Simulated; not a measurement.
**The substitutional impurity N_F in MgF2 (P4_2/mnm) at charge 0**

Wanted: the geometry of N_F at charge 0 in MgF2 (P4_2/mnm), and the states that it brings. We take a cell of 72 host atoms with 1 F taken out and 1 N put in.

Program: an electronic-structure code. Level of theory: plane-wave PAW DFT, PBEsol; relaxation and single points of a defect supercell. Results are calculated unless marked as measured.

### 1. The starting structure

The cell holds 72 atoms: 24 Mg, 47 F and 1 N. Cell: a = 9.279 Å, b = 9.279 Å, c = 9.191 Å, α = 90.0°, β = 90.0°, γ = 90.0°. It derives from MgF2 (space group P4_2/mnm). Nearest the centre at fractional (0.402, 0.598, 0.500): N28 at 0.00 Å, Mg25 at 1.99 Å, Mg62 at 2.00 Å, Mg68 at 2.00 Å, F48 at 2.58 Å, F29 at 2.82 Å, F15 at 2.82 Å, F35 at 2.82 Å.

Screening for the image-charge correction: ε∞ = (2.03, 2.03, 2.06), ε0 = (5.73, 5.73, 4.84), from a response run on this crystal (DFPT, PBEsol) at that run's own cell.

The cell's shortest repeat is 9.2 Å.

Spin is on, and the cell's moment is fixed at 2 μB.

### 2. Relaxation, PBEsol

Random displacements of about 0.05 Å break the site symmetry at the start, so that the relaxation can reach a distorted minimum if there is one. Forces are taken at one point at (¼, ¼, ¼). The moment is locked at 2 μB to get this spin state; other moments, where tried, are runs of their own.

Input file q0_M2.relax/input.yaml:

```yaml
crystal:
  lattice:
    - [9.27873723, 0.0, 0.0]
    - [0.0, 9.27873723, 0.0]
    - [0.0, 0.0, 9.19092355]
  atoms:
    - { symbol: Mg, position: [0.25, 0.25, 0.16666667] }
    - { symbol: Mg, position: [0.0, 0.0, 0.0] }
    - { symbol: F, position: [0.34826869, 0.34826869, 0.0] }
    - { symbol: F, position: [0.40173131, 0.09826869, 0.16666667] }
    - { symbol: F, position: [0.15173131, 0.15173131, 0.0] }
    - { symbol: F, position: [0.09826869, 0.40173131, 0.16666667] }
    - { symbol: Mg, position: [0.25, 0.25, 0.5] }
    - { symbol: Mg, position: [0.0, 0.0, 0.33333333] }
    - { symbol: F, position: [0.34826869, 0.34826869, 0.33333333] }
    - { symbol: F, position: [0.40173131, 0.09826869, 0.5] }
    - { symbol: F, position: [0.15173131, 0.15173131, 0.33333333] }
    - { symbol: F, position: [0.09826869, 0.40173131, 0.5] }
    - { symbol: Mg, position: [0.25, 0.25, 0.83333333] }
    - { symbol: Mg, position: [0.0, 0.0, 0.66666667] }
    - { symbol: F, position: [0.34826869, 0.34826869, 0.66666667] }
    - { symbol: F, position: [0.40173131, 0.09826869, 0.83333333] }
    - { symbol: F, position: [0.15173131, 0.15173131, 0.66666667] }
    - { symbol: F, position: [0.09826869, 0.40173131, 0.83333333] }
    - { symbol: Mg, position: [0.25, 0.75, 0.16666667] }
    - { symbol: Mg, position: [0.0, 0.5, 0.0] }
    - { symbol: F, position: [0.34826869, 0.84826869, 0.0] }
    - { symbol: F, position: [0.40173131, 0.59826869, 0.16666667] }
    - { symbol: F, position: [0.15173131, 0.65173131, 0.0] }
    - { symbol: F, position: [0.09826869, 0.90173131, 0.16666667] }
    - { symbol: Mg, position: [0.25, 0.75, 0.5] }
    - { symbol: Mg, position: [0.0, 0.5, 0.33333333] }
    - { symbol: F, position: [0.34826869, 0.84826869, 0.33333333] }
    - { symbol: "N", position: [0.40173131, 0.59826869, 0.5] }
    - { symbol: F, position: [0.15173131, 0.65173131, 0.33333333] }
    - { symbol: F, position: [0.09826869, 0.90173131, 0.5] }
    - { symbol: Mg, position: [0.25, 0.75, 0.83333333] }
    - { symbol: Mg, position: [0.0, 0.5, 0.66666667] }
    - { symbol: F, position: [0.34826869, 0.84826869, 0.66666667] }
    - { symbol: F, position: [0.40173131, 0.59826869, 0.83333333] }
    - { symbol: F, position: [0.15173131, 0.65173131, 0.66666667] }
    - { symbol: F, position: [0.09826869, 0.90173131, 0.83333333] }
    - { symbol: Mg, position: [0.75, 0.25, 0.16666667] }
    - { symbol: Mg, position: [0.5, 0.0, 0.0] }
    - { symbol: F, position: [0.84826869, 0.34826869, 0.0] }
    - { symbol: F, position: [0.90173131, 0.09826869, 0.16666667] }
    - { symbol: F, position: [0.65173131, 0.15173131, 0.0] }
    - { symbol: F, position: [0.59826869, 0.40173131, 0.16666667] }
    - { symbol: Mg, position: [0.75, 0.25, 0.5] }
    - { symbol: Mg, position: [0.5, 0.0, 0.33333333] }
    - { symbol: F, position: [0.84826869, 0.34826869, 0.33333333] }
    - { symbol: F, position: [0.90173131, 0.09826869, 0.5] }
    - { symbol: F, position: [0.65173131, 0.15173131, 0.33333333] }
    - { symbol: F, position: [0.59826869, 0.40173131, 0.5] }
    - { symbol: Mg, position: [0.75, 0.25, 0.83333333] }
    - { symbol: Mg, position: [0.5, 0.0, 0.66666667] }
    - { symbol: F, position: [0.84826869, 0.34826869, 0.66666667] }
    - { symbol: F, position: [0.90173131, 0.09826869, 0.83333333] }
    - { symbol: F, position: [0.65173131, 0.15173131, 0.66666667] }
    - { symbol: F, position: [0.59826869, 0.40173131, 0.83333333] }
    - { symbol: Mg, position: [0.75, 0.75, 0.16666667] }
    - { symbol: Mg, position: [0.5, 0.5, 0.0] }
    - { symbol: F, position: [0.84826869, 0.84826869, 0.0] }
    - { symbol: F, position: [0.90173131, 0.59826869, 0.16666667] }
    - { symbol: F, position: [0.65173131, 0.65173131, 0.0] }
    - { symbol: F, position: [0.59826869, 0.90173131, 0.16666667] }
    - { symbol: Mg, position: [0.75, 0.75, 0.5] }
    - { symbol: Mg, position: [0.5, 0.5, 0.33333333] }
    - { symbol: F, position: [0.84826869, 0.84826869, 0.33333333] }
    - { symbol: F, position: [0.90173131, 0.59826869, 0.5] }
    - { symbol: F, position: [0.65173131, 0.65173131, 0.33333333] }
    - { symbol: F, position: [0.59826869, 0.90173131, 0.5] }
    - { symbol: Mg, position: [0.75, 0.75, 0.83333333] }
    - { symbol: Mg, position: [0.5, 0.5, 0.66666667] }
    - { symbol: F, position: [0.84826869, 0.84826869, 0.66666667] }
    - { symbol: F, position: [0.90173131, 0.59826869, 0.83333333] }
    - { symbol: F, position: [0.65173131, 0.65173131, 0.66666667] }
    - { symbol: F, position: [0.59826869, 0.90173131, 0.83333333] }
  host:
    repeats: [2, 2, 3]
    atoms:
      - { symbol: Mg, position: [0.5, 0.5, 0.5] }
      - { symbol: Mg, position: [0.0, 0.0, 0.0] }
      - { symbol: F, position: [0.69653738, 0.69653738, 0.0] }
      - { symbol: F, position: [0.80346262, 0.19653738, 0.5] }
      - { symbol: F, position: [0.30346262, 0.30346262, 0.0] }
      - { symbol: F, position: [0.19653738, 0.80346262, 0.5] }
basis:
  ecutwfc: 420
  xc_grid: 2
hamiltonian:
  xc: pbesol
  pseudopotentials: { kind: paw, paw: { folder: soft_1 }, xc_functional: pbe }
kpoints:
  mp_grid: { grid: [1, 1, 1], shift: [0.25, 0.25, 0.25] }
magnetization:
  spin_polarized: true
  initial_magnetization: 2
  spin_locking: { lock_magnetization: hard }
scf:
  occupations: { method: fixed }
  max_iter: 60
output:
  forces: true
  charged_corrections:
    epsilon: [2.03, 2.03, 2.06]
    static_epsilon: [5.73, 5.73, 4.84]
    defect_position: [0.401731, 0.598269, 0.5]
relax:
  f_tol: 0.02
  max_steps: 80
  random_displacement: { amplitude: 0.05, seed: 4775 }
checkpoint:
  write: "../q0_M2.relax.run"
  compress: false
  write_wavefunctions: true
  write_every: 100000
```

Launch:

```sh
dft run input.yaml --threads 4 --pin off --max-ram 15073MiB --backend cpu --events-out ev --progress --plain --runs-dir out
```

Numbers of over 12 decimals in the logs are rounded to 6 here.

Output:

```text
[... repeated set-up lines and file paths are left out, and long positions are rounded to six places ...]
Engine: dft, aarch64-unknown-linux-gnu
Pseudopotentials: kind: paw
Pseudopotential: Mg, paw, valence charge 10, recommended cutoff 420 eV (normal), soft_1/Mg.paw
Pseudopotential: F, paw, valence charge 7, recommended cutoff 420 eV (normal), soft_1/F.paw
Pseudopotential: N, paw, valence charge 5, recommended cutoff 420 eV (normal), soft_1/N.paw
Functional definition: PBEsol
  exchange = pbesol_x
  correlation = pbesol_c
Crystal: 72 atoms, lattice volume = 791.292 Å³
Basis set: ecut = 420 eV, 15483 PW (Γ), exchange–correlation on 128×128×128 points (8 copies of the dense FFT grid, shifted against one another)
Bands: 360, of which v1, the nominal top of the filled ones, is band 287 counted from 1 (286 counted from 0)
Symmetry: 1 space group operations
k-points: 1
Non-local potential: Mg, projectors of the file, l = 0: 3, l = 1: 2, l = 2: 1
Non-local potential: F, projectors of the file, l = 0: 2, l = 1: 2, l = 2: 1
Non-local potential: N, projectors of the file, l = 0: 2, l = 1: 2, l = 2: 1
PAW form: soft (Blöchl's): semilocal exchange-correlation on the pseudo side does not see the compensation charge
PAW frozen core: Mg, regenerated for the run's functional, and the local potential with it (the file was generated under x = pbe(κ = 0.804, μ = 0.219515), c = pbe(β = 0.066725))
PAW frozen core: F, regenerated for the run's functional, and the local potential with it (the file was generated under x = pbe(κ = 0.804, μ = 0.219515), c = pbe(β = 0.066725))
PAW frozen core: N, regenerated for the run's functional, and the local potential with it (the file was generated under x = pbe(κ = 0.804, μ = 0.219515), c = pbe(β = 0.066725))
PAW one-centre angular grid: Mg, 110 points (default); XC on 64 Gauss nodes
PAW one-centre angular grid: F, 110 points (default); XC on 64 Gauss nodes
PAW one-centre angular grid: N, 110 points (default); XC on 64 Gauss nodes
Initial density: superposition of atomic densities (chi_scale 0.1, normalization cell, long waves kept (reshape's long-wave potential 0.42 eV rms))
Starting moments: Σ|m| = 2 μB on 72 of 72 sites
Initial wavefunctions: pseudopotential atomic-orbital guess
Functional: x = pbesol(κ = 0.804, μ = 0.123457), c = pbesol(β = 0.046)
SCF iter   1: F=—  HF=-84036.493685 eV  |F-HF|=—  |Δ(HF+E_count)|=         —  Δρ=7.01e-2 (↑6.31e-2 ↓7.01e-2)  dr2=1.36e2  dr2_m=6.01e-1  M=2.000 μB ∫|m|=2.088 μB  β_m=0.30  ethr=3.10e-3  ⟨swp⟩=5.0  Hψ=2130  notcnv=0  defer=138
preconditioner: auto → Resta (q_TF=auto, 2.586 Å⁻¹)  ε∞=3.0  [insulator: Δε(μ)=0.083 eV  Ē_g=18.041 eV  n_scr=250 (ndim 8)  ℏωp=25.8 eV  f_vac=0.003  ε∞_Penn≈3.0]
spin=Collinear: Resta preconditioning applied to the charge; magnetization (m = ρ↑ − ρ↓) channel mixes plain (no charge-response kernel on spin).
SCF iter   2: F=—  HF=-84009.301588 eV  |F-HF|=—  |Δ(HF+E_count)|=    2.72e1  Δρ=4.14e-2 (↑3.42e-2 ↓4.14e-2)  dr2=2.96e1  dr2_m=1.62e0  M=2.000 μB ∫|m|=2.227 μB  β_m=0.37  ethr=3.10e-3  ⟨swp⟩=3.0  Hψ=1304  notcnv=0  defer=140
SCF iter   3: F=—  HF=-84003.896332 eV  |F-HF|=—  |Δ(HF+E_count)|=    5.41e0  Δρ=2.39e-2 (↑2.04e-2 ↓2.39e-2)  dr2=1.12e1  dr2_m=7.38e-1  M=2.000 μB ∫|m|=2.152 μB  β_m=0.60  ethr=3.10e-3  ⟨swp⟩=2.0  Hψ=1292  notcnv=0  defer=140
SCF iter   4: F=—  HF=-84001.765123 eV  |F-HF|=—  |Δ(HF+E_count)|=    2.13e0  Δρ=5.63e-3 (↑5.63e-3 ↓5.49e-3)  dr2=8.44e-1  dr2_m=1.55e-2  M=2.000 μB ∫|m|=2.076 μB  β_m=0.62  ethr=1.96e-3  ⟨swp⟩=2.0  Hψ=1298  notcnv=0  defer=141
SCF iter   5: F=—  HF=-84001.603712 eV  |F-HF|=—  |Δ(HF+E_count)|=   1.61e-1  Δρ=1.99e-3 (↑1.70e-3 ↓1.99e-3)  dr2=8.81e-2  dr2_m=1.48e-3  M=2.000 μB ∫|m|=2.061 μB  β_m=0.68  ethr=1.47e-4  ⟨swp⟩=2.5  Hψ=1133  notcnv=0  defer=142
SCF iter   6: F=—  HF=-84001.617565 eV  |F-HF|=—  |Δ(HF+E_count)|=   1.39e-2  Δρ=7.56e-4 (↑6.62e-4 ↓7.56e-4)  dr2=1.07e-2  dr2_m=5.33e-4  M=2.000 μB ∫|m|=2.055 μB  β_m=0.79  ethr=1.54e-5  ⟨swp⟩=2.5  Hψ=1013  notcnv=0  defer=142
SCF iter   7: F=—  HF=-84001.625080 eV  |F-HF|=—  |Δ(HF+E_count)|=   7.52e-3  Δρ=3.79e-4 (↑3.55e-4 ↓3.79e-4)  dr2=2.25e-3  dr2_m=8.10e-5  M=2.000 μB ∫|m|=2.052 μB  β_m=0.73  ethr=1.86e-6  ⟨swp⟩=2.0  Hψ=970  notcnv=0  defer=142
SCF iter   8: F=—  HF=-84001.627124 eV  |F-HF|=—  |Δ(HF+E_count)|=   2.04e-3  Δρ=1.18e-4 (↑6.13e-5 ↓1.18e-4)  dr2=1.53e-4  dr2_m=2.28e-5  M=2.000 μB ∫|m|=2.052 μB  β_m=0.86  ethr=3.93e-7  ⟨swp⟩=2.0  Hψ=904  notcnv=0  defer=142
SCF iter   9: F=—  HF=-84001.627274 eV  |F-HF|=—  |Δ(HF+E_count)|=   1.50e-4  Δρ=9.88e-5 (↑3.85e-5 ↓9.88e-5)  dr2=5.82e-5  dr2_m=1.67e-5  M=2.000 μB ∫|m|=2.052 μB  β_m=0.93  ethr=2.67e-8  ⟨swp⟩=2.0  Hψ=1011  notcnv=0  defer=142
SCF iter  10: F=—  HF=-84001.627289 eV  |F-HF|=—  |Δ(HF+E_count)|=   1.53e-5  Δρ=9.17e-5 (↑2.73e-5 ↓9.17e-5)  dr2=3.78e-5  dr2_m=1.56e-5  M=2.000 μB ∫|m|=2.052 μB  β_m=0.97  ethr=1.01e-8  ⟨swp⟩=2.5  Hψ=1194  notcnv=0  defer=142
SCF iter  11: F=—  HF=-84001.627308 eV  |F-HF|=—  |Δ(HF+E_count)|=   1.89e-5  Δρ=8.48e-5 (↑1.18e-5 ↓8.48e-5)  dr2=2.50e-5  dr2_m=1.45e-5  M=2.000 μB ∫|m|=2.052 μB  β_m=0.98  ethr=6.59e-9  ⟨swp⟩=2.5  Hψ=1192  notcnv=0  defer=142
SCF iter  12: F=—  HF=-84001.627339 eV  |F-HF|=—  |Δ(HF+E_count)|=   3.04e-5  Δρ=8.03e-5 (↑1.05e-5 ↓8.03e-5)  dr2=2.23e-5  dr2_m=1.30e-5  M=2.000 μB ∫|m|=2.052 μB  β_m=0.56  ethr=4.36e-9  ⟨swp⟩=3.0  Hψ=1270  notcnv=0  defer=142
SCF iter  13: F=—  HF=-84001.627390 eV  |F-HF|=—  |Δ(HF+E_count)|=   5.16e-5  Δρ=7.13e-5 (↑1.04e-5 ↓7.13e-5)  dr2=1.78e-5  dr2_m=1.03e-5  M=2.000 μB ∫|m|=2.052 μB  β_m=0.13  ethr=3.88e-9  ⟨swp⟩=3.5  Hψ=1420  notcnv=0  defer=142
SCF iter  14: F=—  HF=-84001.627419 eV  |F-HF|=—  |Δ(HF+E_count)|=   2.85e-5  Δρ=6.63e-5 (↑7.54e-6 ↓6.63e-5)  dr2=1.51e-5  dr2_m=8.97e-6  M=2.000 μB ∫|m|=2.052 μB  β_m=0.48  ethr=3.11e-9  ⟨swp⟩=3.0  Hψ=1277  notcnv=0  defer=142
SCF iter  15: F=—  HF=-84001.627391 eV  |F-HF|=—  |Δ(HF+E_count)|=   2.79e-5  Δρ=6.46e-5 (↑5.66e-6 ↓6.46e-5)  dr2=1.41e-5  dr2_m=8.23e-6  M=2.000 μB ∫|m|=2.052 μB  β_m=1.00  ethr=2.63e-9  ⟨swp⟩=4.5  Hψ=1725  notcnv=0  defer=142
SCF iter  16: F=-84001.627500 eV  HF=-84001.627499 eV  |F-HF|=1.38e-6  |Δ(HF+E_count)|=   1.08e-4  Δρ=4.77e-5 (↑5.49e-6 ↓4.77e-5)  dr2=7.76e-6  dr2_m=4.68e-6  M=2.000 μB ∫|m|=2.052 μB  β_m=0.19  ethr=1.74e-9  ⟨swp⟩=2.0  Hψ=2511  notcnv=0
SCF iter  17: F=-84001.627526 eV  HF=-84001.627525 eV  |F-HF|=1.29e-6  |Δ(HF+E_count)|=   2.55e-5  Δρ=4.01e-5 (↑6.04e-6 ↓4.01e-5)  dr2=5.53e-6  dr2_m=3.23e-6  M=2.000 μB ∫|m|=2.052 μB  β_m=0.50  ethr=1.35e-9  ⟨swp⟩=4.5  Hψ=2402  notcnv=0
SCF iter  18: F=-84001.627572 eV  HF=-84001.627561 eV  |F-HF|=1.12e-5  |Δ(HF+E_count)|=   3.65e-5  Δρ=1.11e-4 (↑4.21e-6 ↓1.11e-4)  dr2=3.97e-5  dr2_m=2.29e-5  M=2.000 μB ∫|m|=2.052 μB  β_m=0.83  ethr=9.63e-10  ⟨swp⟩=5.5  Hψ=2907  notcnv=0
SCF iter  19: F=-84001.627571 eV  HF=-84001.627555 eV  |F-HF|=1.63e-5  |Δ(HF+E_count)|=   6.48e-6  Δρ=1.40e-4 (↑4.99e-6 ↓1.40e-4)  dr2=6.36e-5  dr2_m=3.56e-5  M=2.000 μB ∫|m|=2.052 μB  β_m=0.91  ethr=9.63e-10  ⟨swp⟩=3.5  Hψ=1642  notcnv=0  defer=142
SCF iter  20: F=-84001.627579 eV  HF=-84001.627574 eV  |F-HF|=4.91e-6  |Δ(HF+E_count)|=   1.93e-5  Δρ=7.70e-5 (↑6.84e-6 ↓7.70e-5)  dr2=1.94e-5  dr2_m=1.08e-5  M=2.000 μB ∫|m|=2.052 μB  β_m=0.96  ethr=9.63e-10  ⟨swp⟩=3.5  Hψ=1420  notcnv=0  defer=142
SCF iter  21: F=-84001.627582 eV  HF=-84001.627582 eV  |F-HF|=2.28e-7  |Δ(HF+E_count)|=   8.12e-6  Δρ=1.19e-5 (↑4.74e-6 ↓1.19e-5)  dr2=8.38e-7  dr2_m=2.13e-7  M=2.000 μB ∫|m|=2.052 μB  ethr=9.63e-10  ⟨swp⟩=4.0  Hψ=2136  notcnv=0
at 1 of the mixer's solves, the last at iteration 15, it left a direction of its history that read negative out of its fit and stepped the other way along it
SCF 1 converged in 21 iterations: F = -84001.627582 eV  dr2 = 8.38e-7
  greatest PAW one-centre occupation: 1.000 electrons in one spin orbital (limit 2), on the Mg atom at site 67 (counted from 0), in its partial waves of l = 0
relax step   1: F+E_penalty+E_count = -84001.62758170 eV  Δ(F+E_penalty+E_count) = +0.000e0 eV  max|allowed force component| = 1.924e0 eV/Å  Δτ_max = 0.0000 Å  (21 SCF iters, dr2 threshold 1.00e-5 eV, accepted)
[... the SCF cycles and remarks between the steps are left out from here to the last step ...]
relax step   2: F+E_penalty+E_count = -84002.37497127 eV  Δ(F+E_penalty+E_count) = -7.474e-1 eV  max|allowed force component| = 1.037e0 eV/Å  Δτ_max = 0.0747 Å  (7 SCF iters, dr2 threshold 1.00e-4 eV, accepted)
relax step   3: F+E_penalty+E_count = -84002.92355149 eV  Δ(F+E_penalty+E_count) = -5.486e-1 eV  max|allowed force component| = 4.477e-1 eV/Å  Δτ_max = 0.1346 Å  (6 SCF iters, dr2 threshold 6.72e-5 eV, accepted)
relax step   4: F+E_penalty+E_count = -84002.94018331 eV  Δ(F+E_penalty+E_count) = -1.663e-2 eV  max|allowed force component| = 2.074e-2 eV/Å  Δτ_max = 0.0416 Å  (4 SCF iters, dr2 threshold 3.73e-5 eV, accepted)
iter 1 solved again at ethr=5.58e-9 eV; its pass at ethr=3.10e-3 eV (dr2=3.20e-5 eV) is discarded
SCF iter   1: F=—  HF=-84002.940205 eV  |F-HF|=—  |Δ(HF+E_count)|=         —  Δρ=4.65e-5 (↑4.41e-5 ↓4.65e-5)  dr2=3.20e-5  dr2_m=1.64e-6  M=2.000 μB ∫|m|=2.050 μB  β_m=0.30  ethr=5.58e-9  ⟨swp⟩=1.0  Hψ=1748  notcnv=0  defer=136
SCF iter   2: F=—  HF=-84002.940199 eV  |F-HF|=—  |Δ(HF+E_count)|=   5.67e-6  Δρ=2.20e-5 (↑1.94e-5 ↓2.20e-5)  dr2=6.27e-6  dr2_m=9.40e-7  M=2.000 μB ∫|m|=2.050 μB  β_m=0.41  ethr=5.58e-9  ⟨swp⟩=2.0  Hψ=910  notcnv=0  defer=136
SCF iter   3: F=—  HF=-84002.940200 eV  |F-HF|=—  |Δ(HF+E_count)|=   4.31e-7  Δρ=9.87e-6 (↑7.47e-6 ↓9.87e-6)  dr2=1.15e-6  dr2_m=2.80e-7  M=2.000 μB ∫|m|=2.050 μB  β_m=0.70  ethr=1.09e-9  ⟨swp⟩=2.0  Hψ=910  notcnv=0  defer=136
SCF iter   4: F=-84002.940200 eV  HF=-84002.940200 eV  |F-HF|=7.13e-10  |Δ(HF+E_count)|=   5.76e-7  Δρ=1.60e-6 (↑9.06e-7 ↓1.60e-6)  dr2=2.60e-8  dr2_m=4.38e-9  M=2.000 μB ∫|m|=2.050 μB  ethr=1.74e-11  ⟨swp⟩=3.0  Hψ=2828  notcnv=0
SCF 5 converged in 4 iterations: F = -84002.940200 eV  dr2 = 2.60e-8
relax step   5: F+E_penalty+E_count = -84002.94020030 eV  Δ(F+E_penalty+E_count) = -1.699e-5 eV  max|allowed force component| = 1.933e-2 eV/Å  Δτ_max = 0.0000 Å  (4 SCF iters, accepted)
NSCF: frozen V_eff on 1 k-points
the band table was solved once a step of the walk had ended and its energy, with any forces and stress, was formed, with the checks that follow a solve (3015 applications of the Hamiltonian). They found nothing against the state; [...]
SCF converged after 4 iterations
Magnetization: 2.0000 μB (288.0000 up, 286.0000 down)
Absolute magnetization: 2.0484 μB (∫|ρ↑−ρ↓|, with the PAW one-centre terms)
Spin contamination: 0.0048 ħ² per cell (⟨S²⟩ above its minimum at these occupations)
Per-site moments (μB) at R_I (Å): [(9.240867622340286e-5, 0.820340), (1.3219665167373546e-6, 0.819457), (0.000121559, 0.818714), [... 69 left out ...]
Free energy (F): -84002.940200 eV
Harris-Foulkes:  -84002.940200 eV  (|F-HF|=7.13e-10)
Internal energy: -84002.940200 eV  (E = F + TS)
E sigma→0 (E₀):  -84002.940200 eV
Fermi energy:    4.660001 (↑ 3.729769, ↓ 4.660001) eV
--- Per-component energies (eV) ---
  E_band       = -9852.991379
  E_kinetic    = 11175.121863
  E_local      = -66073.851834  (includes V_loc(G=0)·N_el)
  E_nonlocal   = 8838.066485
  E_hartree    = 23101.730221
  E_xc         = -4289.140506
  E_vxc        = -5538.934250  (∫ρ·V_xc dr)
  E_paw        = -16398.350551  (= ΣΔE_a)
  E_vpaw       = -4456.884857  (= ΣTr[D̂ρ^β])
  E_aug_tail   = 0.030327  (compensation charges beyond the density's cutoff)
  E_ewald      = -40359.981806
  E_core_change = 3.435600  (= ΣΔE_core)
  E_smearing   = -0.000000  (= −TS)
  E_closure    = -0.000000  (closes the sum)
  Σ components = -84002.940200   (vs F -84002.940200, Δ=0.00e0)
--- Forces (eV/Å), atoms counted from 1 ---
  atom   1  Mg    -0.00307434    -0.00425289    -0.00215070
  atom   2  Mg    -0.00571667     0.00271089     0.00098871
  [... 12 atoms left out ...]
  atom  15  F      0.00180384     0.00437240    -0.00326518
  [... 9 atoms left out ...]
  atom  25  Mg    -0.00426905     0.00126970     0.00066918
  [... 2 atoms left out ...]
  atom  28  N      0.01820184    -0.01694844    -0.00090012
  atom  29  F      0.00398460    -0.00091258     0.00240908
  [... 3 atoms left out ...]
  atom  33  F      0.00120077    -0.00299805    -0.00166594
  [... 1 atom left out ...]
  atom  35  F      0.00399169    -0.00176004    -0.00170232
  [... 12 atoms left out ...]
  atom  48  F     -0.01789039     0.01932525    -0.00083303
  [... 13 atoms left out ...]
  atom  62  Mg    -0.00155991     0.00175671    -0.00363046
  [... 5 atoms left out ...]
  atom  68  Mg    -0.00104598    -0.00253735     0.00606651
  [... 2 atoms left out ...]
  atom  71  F     -0.00156396    -0.00058205    -0.00396317
  [... 1 atom left out ...]
  max |Σ_I F_I| component: 6.93e-5 eV/Å
--- Band table (eV) ---
  k-point 0 ↑: bands = ["-68.2657", "-68.2478", "-68.2474", "-68.2316", [... 352 left out ...] "17.8079", "17.8496", "17.8576", "17.9056"]
  k-point 0 ↓: bands = ["-68.2656", "-68.2478", "-68.2474", "-68.2316", [... 352 left out ...] "17.8343", "17.8734", "17.9117", "17.9302"]
--- Relaxed structure (5 steps of the walk, 5 accepted, 0 SCFs on fresh bases) ---
  F+E_penalty+E_count = -84002.94020030 eV   max|allowed force component| = 1.933e-2 eV/Å
  atoms:
    - { symbol: Mg, position: [0.249829, 0.250507, 0.166908] }
    - { symbol: Mg, position: [0.000589, -0.000847, 0.000435] }
    [... 12 atoms left out ...]
    - { symbol: F, position: [0.350033, 0.346904, 0.666951] }
    [... 9 atoms left out ...]
    - { symbol: Mg, position: [0.237767, 0.762024, 0.500446] }
    [... 2 atoms left out ...]
    - { symbol: N, position: [0.392643, 0.607099, 0.500431] }
    - { symbol: F, position: [0.143816, 0.657543, 0.331522] }
    [... 3 atoms left out ...]
    - { symbol: F, position: [0.342121, 0.855934, 0.669399] }
    [... 1 atom left out ...]
    - { symbol: F, position: [0.143813, 0.657531, 0.669358] }
    [... 12 atoms left out ...]
    - { symbol: F, position: [0.605137, 0.394399, 0.500495] }
    [... 13 atoms left out ...]
    - { symbol: Mg, position: [0.508498, 0.491174, 0.333558] }
    [... 5 atoms left out ...]
    - { symbol: Mg, position: [0.508455, 0.491281, 0.667321] }
    [... 2 atoms left out ...]
    - { symbol: F, position: [0.652841, 0.649614, 0.666956] }
    [... 1 atom left out ...]
```

Elapsed: 2.8 min, on 4 threads of Arm Neoverse V1, shared host; peak memory 3.2 GiB; 11 min of CPU time.

(Part 1 of 2 ends here.)

[Logs are printed without paths, hosts, clocks, repeated set-up lines and the standing remarks that a program may print on its own settings, such as how far it seeks lower states.]

[Hosts, paths, dates, database ids (printed as entryN), source tags and the programs' standing remarks are cut or masked in the printed files.]

[A defect's name tells the site on which it was built; relaxed atoms can leave that site.]

[For some hosts the program warned that the k-mesh of the response run may be too coarse for force constants and the static dielectric constant; such warnings are not shown here.]
